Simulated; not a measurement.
# Localised basis functions on KMgH3 doped with Ca (135 atoms), part 2 of 2

Aim: test how closely localised support functions follow the reference on KMgH3 doped with Ca (135 atoms), and at what cost. A setting counts as converged where the r.m.s. difference of forces stays under 1 % of the r.m.s. force.

Kohn-Sham DFT, PBE, PAW (set soft_2), plane waves.

The cell: 27 K, 26 Mg, 81 H and 1 Ca. Sampling is at Γ alone, for a cell whose shortest periodic width is 12 Å.

So far. Step 5 (Support functions medium, spacing 0.375 Å): Forces differ from the reference by 12 meV/Å r.m.s., 7.5 % of their size, far over a tolerance of 1 %; the energy by +14 meV/atom and the gap by -0.014 eV. It took 61 s and 10 cycles; the reference's time can't be set against it, since the two runs asked for unlike analyses. The setting is coarser than the default on purpose.

### Step 7. The reference in detail

With the settings judged, the reference run is read for its physics.

Length of the force by element:

```csv
element,coordination,atoms,mean length of the force (eV/Å),spread,least,most
Ca,all,1,0.247,0,0.247,0.247
H,all,81,0.177,0.267,0.0092,1.26
K,all,27,0.106,0.0467,0.0404,0.203
Mg,all,26,0.253,0.0758,0.0935,0.408
```

Löwdin charges by element (they lack the spilled electrons, 0.028 e an atom on average):

```csv
element,coordination,atoms,mean charge (e),spread,least,most
Ca,all,1,1.60,0,1.60,1.60
H,all,81,-0.652,0.003,-0.662,-0.648
K,all,27,0.664,0.0014,0.661,0.667
Mg,all,26,1.42,0.0031,1.42,1.43
```

Density of states as counts of states in windows of 1 eV (from the Fermi level), total and the larger projections:

```csv
from (eV),to (eV),total,H s,Mg s,K s,K p
-14,-13,13.0,0.0,0.0,0.0,13.0
-13,-8,0.0,0.0,0.0,0.0,0.0
-8,-7,1.8,0.7,0.4,0.6,0.0
-7,-6,11.3,5.7,2.9,2.2,0.4
-6,-5,25.5,15.2,6.7,2.6,0.8
-5,-4,15.5,11.0,2.8,1.0,0.3
-4,-3,78.6,72.4,1.2,1.8,0.5
-3,-2,19.4,17.6,0.5,0.7,0.0
-2,-1,9.9,9.6,0.0,0.0,0.0
-1,1,0.0,0.0,0.0,0.0,0.0
1,2,12.4,0.9,6.9,3.0,0.0
2,3,21.6,1.4,3.8,7.4,0.0
3,4,50.5,2.7,5.0,5.9,0.0
4,5,99.2,3.7,7.1,7.0,0.0
```

Between -26 and -14 eV lie 155 more states.

The stored curve holds about 330 of the 594 electrons; the rest, give or take the few that broadening carries across the Fermi level, lie in deeper levels below its range.

The levels nearest the highest filled one (over half full), pooled over k-points and spins:

```csv
level less the highest filled one (eV),occupation
-0.151,2
-0.147,2
-0.0332,2
-0.0287,2
-0.0234,2
0,2
3.56,0
3.60,0
3.61,0
3.68,0
3.71,0
3.73,0
```

Valence density in the ac plane at fractional y = 0.497, with atoms of Mg and H and Ca within 0.2 Å of it. It is the smooth field of the valence electrons, not physical close to the nuclei.

Ten steps, logarithmic in the rise over the least value, from '0' (0 e/Å³) to '9' (21 e/Å³), each cell a mean:
```
0000232100000001232100000012321000
0000111000000000111000000001210000
1100244200111101442001111124542111
4211599511233114996112332146764223
3211487411232113785112331136664212
1000121000111000121000110012331001
0000111100000001111000000001211000
0000233200000001332100000012431000
0000133100000001232100000012321000
0000111100000000111000000001110000
1100144200111101453001111003531011
4211599611243114997212332127983113
3211488411232103785112331126872112
1000011000010000111000110001110000
0000121100000001121000000001110000
0000233200000001342100000012431000
0000132100000001232100000012321000
0000011000000000111000000001110000
1100144100111101343001111013541011
3211599611233113897212332137983123
3211488511232112786112331126862112
1000122100011000121000110001110001
0000111100000001121000000001211000
0001233100000001342100000012431000
```
Columns run along a (12.1 Å), rows up along c (12.1 Å). Atoms in or near the plane, at fractional coordinates: Mg at (0.17, 0.16), H at (0.16, 0.00), H at (0.00, 0.17), Mg at (0.17, 0.50), H at (0.17, 0.34), H at (0.00, 0.50), Mg at (0.17, 0.83), H at (0.17, 0.67), H at (0.00, 0.83), Mg at (0.50, 0.17), H at (0.50, 0.00), H at (0.34, 0.17), Mg at (0.50, 0.50), H at (0.50, 0.34) and more.

Electrostatic potential energy in the ac plane at fractional y = 0.497, with atoms of Mg and H and Ca within 0.2 Å of it. With pseudopotentials it is smooth inside the atoms' cores, unlike the true potential.

Ten even steps from '0' (-58 eV) to '9' (7 eV), each cell a mean:
```
9999967999999999879999999999789999
9999999999999999999999999999889999
9998755799999997557899999975457899
4898300489847984002798569851005896
7998511589868986214899779862125898
9999878899999998778999999987678999
9999999999999999999999999999999999
9999955999999999648999999998479999
9999977999999999769999999999689999
9999999999999999989999999999999999
9999755789999997546899999986468999
4898300389746985001798559961006896
7998511589878986214899779973127998
9999888899999999888999999998889999
9999999999999999999999999999999999
9999945999999999648999999998479999
9999977999999999879999999998689999
9999999999999999999999999999999999
9999755799999998656899999986468999
4898400489846986101798559961006896
7998511589978996213799779973137998
9999877899999998878999999998789999
9999999999999999999999999999999999
9999946999999999648999999998469999
```
Columns run along a (12.1 Å; values clipped at the 3rd and 97th percentile), rows up along c (12.1 Å). Atoms in or near the plane, at fractional coordinates: Mg at (0.17, 0.16), H at (0.16, 0.00), H at (0.00, 0.17), Mg at (0.17, 0.50), H at (0.17, 0.34), H at (0.00, 0.50), Mg at (0.17, 0.83), H at (0.17, 0.67), H at (0.00, 0.83), Mg at (0.50, 0.17), H at (0.50, 0.00), H at (0.34, 0.17), Mg at (0.50, 0.50), H at (0.50, 0.34) and more.

Mean Löwdin charges: Ca +1.60, H -0.65, K +0.66, Mg +1.42 e (they miss 0.63 % of the electrons, so they add up to more than the cell's charge). The largest share in the top eV of filled states is H s (98 % of the projected weight), and in the lowest eV of empty states Mg s (57 % of the projected weight).

### Step 8. Structure statistics

These statistics describe the geometry on which the runs were made.

Density 1.71 g/cm³, 13.04 Å³ an atom.

g(r), total and by pair (bins of 0.2 Å):

```csv
r (Å),total,H-H,H-K,H-Mg,H-Ca,K-K,K-Mg
1.90,0.85,0.00,0.00,3.60,2.21,0.00,0.00
2.10,2.22,0.00,0.00,9.20,10.55,0.00,0.00
2.30,0.00,0.00,0.00,0.00,0.00,0.00,0.00
2.50,0.00,0.00,0.00,0.00,0.00,0.00,0.00
2.70,0.32,0.39,0.75,0.00,0.00,0.00,0.00
2.90,5.81,8.15,12.06,0.00,0.00,0.00,0.00
3.10,0.00,0.00,0.00,0.00,0.00,0.00,0.00
3.30,0.00,0.00,0.00,0.00,0.00,0.00,0.00
3.50,1.37,0.00,0.00,0.00,0.00,0.00,17.10
3.70,0.00,0.00,0.00,0.00,0.00,0.00,0.00
3.90,0.38,0.56,0.00,0.00,0.00,1.82,0.00
4.10,1.54,2.65,0.00,0.00,0.00,7.75,0.00
4.30,0.00,0.00,0.00,0.00,0.00,0.00,0.00
4.50,2.46,0.00,0.00,10.25,10.24,0.00,0.00
4.70,0.00,0.00,0.00,0.00,0.00,0.00,0.00
4.90,4.07,5.65,8.52,0.00,0.00,0.00,0.00
5.10,0.03,0.04,0.05,0.00,0.00,0.00,0.00
5.30,0.00,0.00,0.00,0.00,0.00,0.00,0.00
5.50,0.00,0.00,0.00,0.00,0.00,0.00,0.00
5.70,1.92,3.20,0.00,0.00,0.00,9.64,0.00
5.90,0.20,0.00,0.00,0.83,0.48,0.00,0.00
6.10,1.51,0.00,0.00,6.30,6.65,0.00,0.00
6.30,2.23,3.14,4.61,0.00,0.00,0.00,0.00
6.50,0.24,0.28,0.52,0.00,0.00,0.00,0.14
6.70,1.11,0.00,0.00,0.00,0.00,0.00,13.82
6.90,0.70,1.18,0.00,0.00,0.00,3.45,0.00
7.10,0.17,0.24,0.00,0.11,0.00,0.81,0.00
7.30,0.92,0.00,0.00,3.83,3.94,0.00,0.00
```

Bonds by pair of elements; cutoffs follow the first minimum of g(r), held within bounds set by covalent radii, and pairs that aren't listed don't count as bonded:

```csv
pair A-B,cutoff (Å),bonds,mean length (Å),spread (Å),shortest (Å),B about A,A about B
H-K,3.04,324,2.85,0.029,2.76,4,12
H-Mg,2.24,156,2.01,0.028,1.93,1.93,6
H-Ca,2.69,6,2.02,0.017,2.00,0.074,6
```

How many atoms have how many bonded neighbours:

```csv
element,mean,6,12
Ca,6,1,0
H,6,81,0
K,12,0,27
Mg,6,26,0
```

For some of the pairs, g(r) has its first main peak near 2.85 Å (H-H), 2.85 Å (H-K), 2.01 Å (H-Mg), 2.02 Å (H-Ca), 4.03 Å (K-K) and 3.49 Å (K-Mg). With the cutoffs above, all Ca atoms have 6, all H atoms have 6, all K atoms have 12 and all Mg atoms have 6 bonded neighbours.

The surroundings of Ca117, the only Ca atom, nearest first, numbered as they follow in the input and with coordinates relative to it.

```csv
atom,x,y,z,distance (Å),bonds,Löwdin charge (e),Fx,Fy,Fz (eV/Å)
Ca117,0.00,0.00,0.00,0.00,6,1.60,-0.182,-0.066,0.154
H29,2.00,-0.04,0.00,2.00,6,-0.66,1.256,0.036,-0.018
H135,0.01,2.01,0.03,2.01,6,-0.66,-0.006,1.134,-0.032
H118,0.01,0.01,-2.01,2.01,6,-0.66,-0.031,0.002,-1.083
H120,0.03,-2.02,-0.02,2.02,6,-0.66,-0.041,-1.164,0.022
H119,-2.04,0.00,-0.02,2.04,6,-0.66,-1.031,-0.015,0.005
H108,0.05,-0.02,2.05,2.05,6,-0.66,-0.077,0.001,0.901
K31,2.01,1.97,2.02,3.47,12,0.67,-0.007,0.130,0.073
K121,-2.01,2.02,2.00,3.48,12,0.66,-0.062,0.029,0.091
K131,-2.03,1.99,-2.01,3.48,12,0.66,-0.018,0.076,-0.085
K116,-2.01,-2.03,-2.00,3.49,12,0.66,-0.069,-0.079,-0.097
K41,2.03,2.00,-2.02,3.49,12,0.67,0.053,0.111,-0.110
K16,2.04,-2.02,2.00,3.50,12,0.67,0.007,-0.104,0.132
K106,-2.03,-2.04,2.03,3.52,12,0.66,0.020,-0.077,0.069
K26,2.01,-2.09,-2.01,3.53,12,0.66,0.030,0.104,-0.099
```

The column of bonds counts only the pairs H-K within 3.04 Å, H-Mg within 2.24 Å, H-Ca within 2.69 Å; other neighbours, such as metal atoms beside each other in a compound, aren't counted, and periodic images can show an atom twice.

### Step 9. Results

```json
{"free energy per atom": "-701.3064 eV/atom", "density": "1.706 g/cm³", "pressure": "0.4758 GPa", "r.m.s. force component": "0.1614 eV/Å", "gap (highest filled to lowest empty level)": "3.565 eV", "wall time of the 4 DFT runs": "3.3 min"}
```

**Reading.** Against plane waves at 420 eV, the forces differ by 0.28 meV/Å (0.17 %) with support functions low. At 135 atoms the run with support functions low takes roughly 2.2 times the time of plane waves (whose run also made extra analyses, so the like-for-like ratio is larger), in 9 SCF cycles against 7. Differences between support functions and plane waves include what basis error the plane-wave run still has.

Between filled and empty levels lie 3.56 eV at Γ alone; the mesh holds the band edges only if they fold onto it, so the gap at this level can be narrower or closed, while semilocal functionals tend to narrow gaps against experiment. With the cutoffs above, all Ca atoms have 6, all H atoms have 6, all K atoms have 12 and all Mg atoms have 6 bonded neighbours.

Caveats: The geometry was built by rule, was displaced at random and isn't relaxed at this level: its force components are 0.16 eV/Å r.m.s.

Measured cost of this study's runs, whether or not they are used above (K27CaMg26H81, 135 atoms, k-mesh 1×1×1, cutoff 420 eV), all on 4 threads of Arm Neoverse V2, shared host:

| run | level | runs | wall time |
| --- | --- | --- | --- |
| SCF and DOS | PBE | 1 | 32 s |
| SCF | PBE, low-accuracy support functions | 1 | 69 s |
| SCF (altered settings) | PBE, medium-accuracy support functions | 2 | 39 to 61 s each |

[Logs are printed without paths, hosts, clocks, repeated set-up lines and the standing remarks that a program may print on its own settings, such as how far it seeks lower states.]

[Hosts, paths, dates, database ids (printed as entryN), source tags and the programs' standing remarks are cut or masked in the printed files.]
